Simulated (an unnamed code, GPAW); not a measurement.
# Optical response of a layer of SiS2 (model structure)

A sheet has no bulk dielectric constant, so the results for SiS2 (model structure) are given per area. The structure is a model built here, which may or may not match a known phase. The cell is first relaxed with the unnamed code.

Program: GPAW 26.7.0. Level of theory: DFT, LDA, plane-wave PAW (GPAW data sets), scalar-relativistic, RPA, optical limit. Results are calculated unless marked as measured.

This is a report of a sequence of runs, with most program output left out.

### 1. The starting structure

The cell holds 3 atoms: 2 S and 1 Si. Cell: a = 3.402 Å, b = 3.402 Å, c = 29.282 Å, α = 90.0°, β = 90.0°, γ = 90.0°. All Ge replaced by Si in a single layer of GeS2. Vacuum lies along c. The height across the vacuum is the one that the program set for its solve, not the one typed.

### 2. Relaxation

The structure was built or cut out here, so it is relaxed before any spectrum is computed.

This step: DFT, LDA, plane-wave PAW, default files, scalar-relativistic, relaxation (unnamed code).

input.yaml reads:

```yaml
crystal:
  lattice:
    - [3.40175097, 0.0, 0.0]
    - [0.0, 3.40175097, 0.0]
    - [0.0, 0.0, 18.80997154]
  atoms:
    - { symbol: S, position: [0.0, 0.0, 0.57286028] }
    - { symbol: S, position: [0.5, 0.5, 0.42713972] }
    - { symbol: Si, position: [0.0, 0.5, 0.5] }
  periodic: [true, true, false]
kpoints:
  mp_grid: { grid: [7, 7, 1] }
scf:
  occupations: { method: fermi_dirac, width: 0.05 }
hamiltonian:
  xc: lda
output:
  forces: true
  stress: true
relax:
  f_tol: 0.02
  max_steps: 50
  cell: {}
```

The run is started by

```sh
dft run input.yaml --threads 1 --pin off --max-ram 4096MiB --backend cpu --events-out ev --progress --plain --runs-dir out
```

It took 13 s on 1 thread of Arm Neoverse V2, shared host; peak memory 0.36 GiB.

With the open boundary the program solves in a cell lengthened to 29.3 Å along the normal; volumes below are of that cell.

The steps of the relaxation:

| step | energy less that of the first step (eV) | largest force component (eV/Å) | volume (Å³) |
| --- | --- | --- | --- |
| 1 | 0.0000 | 0.6641 | 338.85 |
| 2 | -0.0590 | 0.2421 | 329.14 |
| 3 | -0.0691 | 0.0077 | 321.46 |
| 4 | -0.0693 | 0.0152 | 322.96 |
| 5* | -0.0690 | 0.0153 | 322.96 |

Relaxation steps marked * repeat the geometry before them on a plane-wave basis chosen anew for their cell, so energy and pressure can jump there.

Forces are held to the 8 operations that the run works with; a distortion that breaks them can't arise in this run.

| cell as run | before | after | change |
| --- | --- | --- | --- |
| a (Å) | 3.402 | 3.321 | -2.4 % |
| b (Å) | 3.402 | 3.321 | -2.4 % |

The atoms that moved most (Å, along periodic axes as changes of fractional coordinates times the final cell, across vacuum about the mean position):

| atom | dx | dy | dz | length |
| --- | --- | --- | --- | --- |
| S1 | 0.000 | 0.000 | -0.024 | 0.024 |
| S2 | 0.000 | 0.000 | 0.024 | 0.024 |

Final coordinates:

```cif
data_structure
_symmetry_space_group_name_H-M 'P 1'
_symmetry_Int_Tables_number 1
_cell_length_a 3.3210
_cell_length_b 3.3210
_cell_length_c 29.2820
_cell_angle_alpha 90.000
_cell_angle_beta 90.000
_cell_angle_gamma 90.000
_cell_volume 322.96
loop_
_atom_site_label
_atom_site_type_symbol
_atom_site_fract_x
_atom_site_fract_y
_atom_site_fract_z
_atom_site_occupancy
S1 S 0.00000 0.00000 0.36717 1
S2 S 0.50000 0.50000 0.27521 1
Si3 Si 0.00000 0.50000 0.32119 1
```

The relaxation ends with a largest force component of 0.015 eV/Å.

### 3. Ground state

The self-consistent density comes first; it also tells whether there is a gap, which decides the occupations and the need for a Drude term.

This step: DFT, LDA, plane-wave PAW (GPAW data sets), scalar-relativistic, ground state (GPAW 26.7.0).

The cell differs from the one that the last finished run ended in (c 29.282 → 18.810 Å).

gs.py reads:

```python
from ase import Atoms
from ase.dft.bandgap import bandgap
from gpaw import GPAW, PW, FermiDirac

atoms = Atoms(['S', 'S', 'Si'],
              cell=[[3.321025982000, 0.000000000000, 0.000000000000],
                    [0.000000000000, 3.321025982000, 0.000000000000],
                    [0.000000000000, 0.000000000000, 18.809971540000]],
              scaled_positions=[[1.000000000000, 0.000000000000, 0.571577754700],
                                [0.500000000000, 0.500000000000, 0.428422245300],
                                [1.000000000000, 0.500000000000, 0.500000000000]],
              pbc=[True, True, False])
atoms.calc = GPAW(mode=PW(450), xc='LDA', kpts={'size': (7, 7, 1), 'gamma': True},
                  occupations=FermiDirac(0.05), maxiter=150, txt='gs.txt')
print('energy (eV)', atoms.get_potential_energy())
print('Fermi level (eV)', atoms.calc.get_fermi_level())
print('valence electrons', atoms.calc.get_number_of_electrons())
print('gap (eV)', bandgap(atoms.calc, output=None)[0])
print('direct gap (eV)', bandgap(atoms.calc, direct=True, output=None)[0])
atoms.calc.write('gs.gpw')
```

The run is started by

```sh
OMP_NUM_THREADS=1 python gs.py
```

This step gave:

```
energy                 : -16.92 eV
Fermi energy           : -1.837 eV
gap on the k-mesh      : 1.556 eV
direct gap on the mesh : 2.107 eV
electrons              : 16
```

There is a gap, 1.56 eV on this mesh (points off the mesh can give less), so no carriers' term is needed.

### 4. Bands for the response

The response needs many more empty bands than the density does.

This step: DFT, LDA, plane-wave PAW (GPAW data sets), scalar-relativistic, bands at fixed density (GPAW 26.7.0).

nscf.py reads:

```python
from ase.dft.bandgap import bandgap
from gpaw import GPAW, FermiDirac

calc = GPAW('gs.gpw').fixed_density(kpts={'size': (20, 20, 1), 'gamma': True}, nbands=50, convergence={'bands': 44},
                                    occupations=FermiDirac(0.001), txt='nscf.txt')
print('gap (eV)', bandgap(calc, output=None)[0])
print('direct gap (eV)', bandgap(calc, direct=True, output=None)[0])
print('top band over the Fermi level (eV)', min(calc.get_eigenvalues(kpt=k)[43] for k in range(len(calc.get_ibz_k_points()))) - calc.get_fermi_level())
calc.write('full.gpw', mode='all')
```

The run is started by

```sh
OMP_NUM_THREADS=1 python nscf.py
```

Numbers from this step:

* gap on the k-mesh: 1.521 eV

### 5. Dielectric function, RPA

Transitions between filled and empty bands, summed over the zone, give the optical response, so mesh, band count and broadening shape it.

The induced potential is part of this response.

This step: DFT, LDA, plane-wave PAW (GPAW data sets), scalar-relativistic, RPA, optical limit (GPAW 26.7.0).

df.py reads:

```python
from gpaw.response.df import DielectricFunction

df = DielectricFunction('full.gpw', frequencies={'type': 'nonlinear', 'domega0': 0.03, 'omega2': 8},
                        ecut=30,
                        eta=0.05,
                        nbands=44,
                        truncation='2D',
                        txt='df.txt')
for direction in ['x', 'z']:
    df.get_polarizability(xc='RPA', direction=direction, filename=f'df_{direction}.csv')
```

The run is started by

```sh
OMP_NUM_THREADS=1 python df.py
```

This step gave:

* static polarisability along x: 1.921 Å

Some rows of df_x.csv (energy; Re and Im without local fields; Re and Im with them):

```text
0.000000, 2.322248, -0.000000, 1.920606, 0.000000
0.460735, 2.335237, 0.002843, 1.930756, 0.002221
0.943989, 2.378218, 0.006142, 1.964354, 0.004803
1.451455, 2.461656, 0.010562, 2.029695, 0.008287
1.984998, 2.614618, 0.021075, 2.150382, 0.016680
2.546682, 2.784333, 0.101370, 2.280790, 0.093324
3.138794, 3.096387, 0.122319, 2.490445, 0.134916
3.763875, 3.860160, 0.132715, 3.016159, 0.106535
4.424758, 5.128030, 0.573527, 3.849885, 0.391775
5.124608, 6.487821, 4.700700, 5.764647, 2.668090
5.866977, -3.135515, 9.921129, -0.833356, 10.261457
6.655862, 0.235390, 2.735933, -0.256706, 2.491253
7.495775, 1.617998, 2.770327, 0.741288, 1.693699
8.391833, -1.013270, 2.565290, -0.659624, 1.876845
9.349861, -1.425012, 2.584227, -0.832270, 2.018082
10.376517, -1.539485, 1.495771, -0.969645, 1.456110
11.479449, -1.432249, 0.955420, -1.029364, 1.070198
12.667487, -1.273241, 0.533881, -0.929234, 0.710694
13.950874, -0.903671, 0.352576, -0.765328, 0.481727
15.341572, -0.737893, 0.227744, -0.654690, 0.325071
```

The absorbance of the free sheet, E ∥ x has structure finer than the step of the table below, so its rows give means over 0.5 eV, whole bins alone (the curve runs from 0 to 16.5 eV). Peaks (eV: height): 5.47: 21.7, 5.87: 27.0, 6.87: 13.0, 8.15: 13.1, 8.83: 13.4.

Sum at mesh points, not converged in k; values under the direct gap are tails of Lorentzian lines. Table of absorbance of the free sheet, E ∥ x by photon energy; means over each step:

| photon energy (eV) | absorbance of the free sheet, E ∥ x (%) |
| --- | --- |
| 0.5 | 8.4e-4 |
| 1.0 | 0.00337 |
| 1.5 | 0.00855 |
| 2.0 | 0.0304 |
| 2.5 | 0.127 |
| 3.0 | 0.250 |
| 3.5 | 0.260 |
| 4.0 | 0.864 |
| 4.5 | 1.58 |
| 5.0 | 6.20 |
| 5.5 | 18.1 |
| 6.0 | 17.9 |
| 6.5 | 9.90 |
| 7.0 | 9.69 |
| 7.5 | 8.65 |
| 8.0 | 11.7 |
| 8.5 | 10.00 |
| 9.0 | 12.0 |
| 9.5 | 10.9 |
| 10.0 | 8.61 |
| 10.5 | 7.87 |
| 11.0 | 7.18 |
| 11.5 | 7.33 |
| 12.0 | 6.40 |
| 12.5 | 5.91 |
| 13.0 | 4.90 |
| 13.5 | 4.69 |
| 14.0 | 4.11 |
| 14.5 | 3.04 |
| 15.0 | 3.42 |
| 15.5 | 2.82 |
| 16.0 | 2.52 |

The Im polarisability per area has structure finer than the step of the table below, so its rows give means over 0.5 eV, whole bins alone (the curve runs from 0 to 16.5 eV). Peaks (eV: height): E ∥ x 5.47: 8.15, 5.87: 10.3, 8.15: 2.93; E ∥ z 11.79: 0.163, 14.04: 0.275, 15.63: 0.365.

Sum at mesh points, not converged in k; values under the direct gap are tails of Lorentzian lines. The Im polarisability per area by photon energy; means over each step:

| photon energy (eV) | E ∥ x (Å) | E ∥ z (Å) |
| --- | --- | --- |
| 0.5 | 0.00243 | 6.0e-5 |
| 1.0 | 0.00517 | 1.2e-4 |
| 1.5 | 0.00882 | 1.9e-4 |
| 2.0 | 0.0231 | 2.6e-4 |
| 2.5 | 0.0792 | 3.8e-4 |
| 3.0 | 0.132 | 6.5e-4 |
| 3.5 | 0.117 | 0.00113 |
| 4.0 | 0.338 | 0.00208 |
| 4.5 | 0.556 | 0.00327 |
| 5.0 | 2.09 | 0.00634 |
| 5.5 | 6.49 | 0.00829 |
| 6.0 | 6.04 | 0.0161 |
| 6.5 | 2.66 | 0.0279 |
| 7.0 | 2.44 | 0.0224 |
| 7.5 | 1.99 | 0.0479 |
| 8.0 | 2.61 | 0.0658 |
| 8.5 | 2.06 | 0.0570 |
| 9.0 | 2.39 | 0.0588 |
| 9.5 | 2.04 | 0.0660 |
| 10.0 | 1.49 | 0.0895 |
| 10.5 | 1.28 | 0.0910 |
| 11.0 | 1.11 | 0.125 |
| 11.5 | 1.08 | 0.121 |
| 12.0 | 0.897 | 0.152 |
| 12.5 | 0.793 | 0.142 |
| 13.0 | 0.624 | 0.136 |
| 13.5 | 0.573 | 0.176 |
| 14.0 | 0.482 | 0.248 |
| 14.5 | 0.340 | 0.242 |
| 15.0 | 0.371 | 0.247 |
| 15.5 | 0.294 | 0.321 |
| 16.0 | 0.254 | 0.328 |

### 6. Outcome

| Item | Value |
| --- | --- |
| static polarisability along x | 1.92 Å |

What this shows: At this level (LDA, RPA) the SiS2 sheet has a static in-plane polarisability of 1.92 Å and absorbs 0.1 % of green light at normal incidence. On the mesh the gap is 1.52 eV and the least direct gap 2.11 eV, so on this mesh the band edges lie at different points. Excitons and phonon-assisted transitions are missing; LDA gaps are as a rule too small, which pulls the onset down and the polarisability up. The curves end at 17 eV, about where the summed bands run out. GPAW gives the polarisability directly, with the Coulomb interaction cut off across the sheet. The sum runs over mesh points 0.09 Å⁻¹ apart with no interpolation, so peaks are partly noise of the mesh and static values carry its error.

[Machine, clock and banner lines and Python warnings are left out of the logs.]

[Logs are printed without paths, hosts, clocks, repeated set-up lines and the standing remarks that a program may print on its own settings, such as how far it seeks lower states.]

[Hosts, paths, dates, database ids (printed as entryN), source tags and the programs' standing remarks are cut or masked in the printed files.]
